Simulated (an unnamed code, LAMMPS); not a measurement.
## Glassy 55SiO2-9Al2O3-9FeO-9MgO-14CaO-5Na2O (mol %) (63 atoms): a reference run and its variants

Density of this cell: 2.77 g/cm³. The cell holds 63 atoms: 12 Si, 4 Al, 2 Fe, 2 Mg, 3 Ca, 2 Na and 38 O. Cell: a = 9.381 Å, b = 9.381 Å, c = 9.381 Å, α = 90.0°, β = 90.0°, γ = 90.0°. 63 atoms (12 Si, 4 Al, 2 Fe, 2 Mg, 3 Ca, 2 Na, 38 O) placed at random at 2.67 g/cm³, melted at 3000 K for 20 ps at fixed volume with the Buckingham and Coulomb pair potential of Guillot and Sator (Geochim. Cosmochim. Acta 71, 1249 (2007)) with the boron terms of Wang et al. (J. Non-Cryst. Solids 498, 294 (2018)). Quenched from 3000 K to 300 K at 10 K/ps and fixed volume, held 10 ps at zero pressure.

Geometry: as built.

Reference run: Kohn-Sham DFT, PBE, PAW (set soft_2), plane waves (unnamed code), cutoff 420 eV, k-mesh 2×2×2, gaussian smearing of 0.025 eV, spin polarised, started with 2 parallel moments, ending at -8.0 μB in the cell.

```
r.m.s. force component                           : 0.9966 eV/Å
pressure                                         : 0.7506 GPa
gap (highest filled to lowest empty level) : 0.1612 eV
SCF cycles                                       : 42
time                                             : 6.7 min on 4 threads of Arm Neoverse V2, shared host
```

Q: Estimate how much each variant changes the results, and its time and memory.
- cutoff 200 eV
- cutoff 600 eV
- k-mesh 3×3×3
- dispersion D3(BJ)
- accuracy high
- Γ point alone

Each row is set against the plane-wave reference (Kohn-Sham DFT, PBE, PAW (set soft_2), plane waves; r.m.s. force component 0.997 eV/Å). Energies are set beside the reference only for runs with its functional, potentials and electron count. The program adds a Pulay correction for the finite basis to its stress, so pressure follows the cutoff otherwise than in a code without one. Times are for 4 threads of Arm Neoverse V2, shared host. The reference's time includes Bader charges, ELF and grids, which some other runs skip.

```
              run  Δ force, r.m.s. (meV/Å)  share of r.m.s. force (%)  Δ energy (meV/atom)  Δ pressure (GPa)  Δ gap (eV)  cycles     time  host memory (GiB)  moment (μB)
        reference                        -                          -                    -                 -           -      42  6.7 min                5.6         -8.0
    cutoff 200 eV                      343                       34.4                 4686              4.02      -0.109      45     95 s                2.2         -8.0
    cutoff 600 eV                    0.426                     0.0427                -3.70            0.0061      0.0022      44  7.3 min                8.9         -8.0
     k-mesh 3×3×3                    0.147                     0.0147              -0.0195            5.0e-4      0.0017      53   17 min                6.8         -8.0
dispersion D3(BJ)                     8.21                      0.824                    -             -2.14           0      42  4.3 min                5.6         -8.0
    accuracy high                    0.026                     0.0026                    0                 0     -1.0e-4      46  4.2 min                5.5         -8.0
    Γ point alone                     9.64                      0.967                 2.30           -0.0269      0.0224      56     37 s                1.5         -8.0
```

The change to dispersion D3(BJ) moves the forces by 8.2 meV/Å r.m.s. (0.82 %). Among numerical settings the force difference runs from 0.026 meV/Å (accuracy high) to 343 meV/Å (cutoff 200 eV). In the spin-polarised runs the search for a state of lower energy was switched off. The run was spin polarised, started with 2 parallel moments, ending at -8.0 μB in the cell; that starting order needn't be the real material's, and it bears on forces, charges and levels. Without a Hubbard term or exact exchange, open shells on Fe are likely too delocalised.

[Logs are printed without paths, hosts, clocks, repeated set-up lines and the standing remarks that a program may print on its own settings, such as how far it seeks lower states.]

[Hosts, paths, dates, database ids (printed as entryN), source tags and the programs' standing remarks are cut or masked in the printed files.]
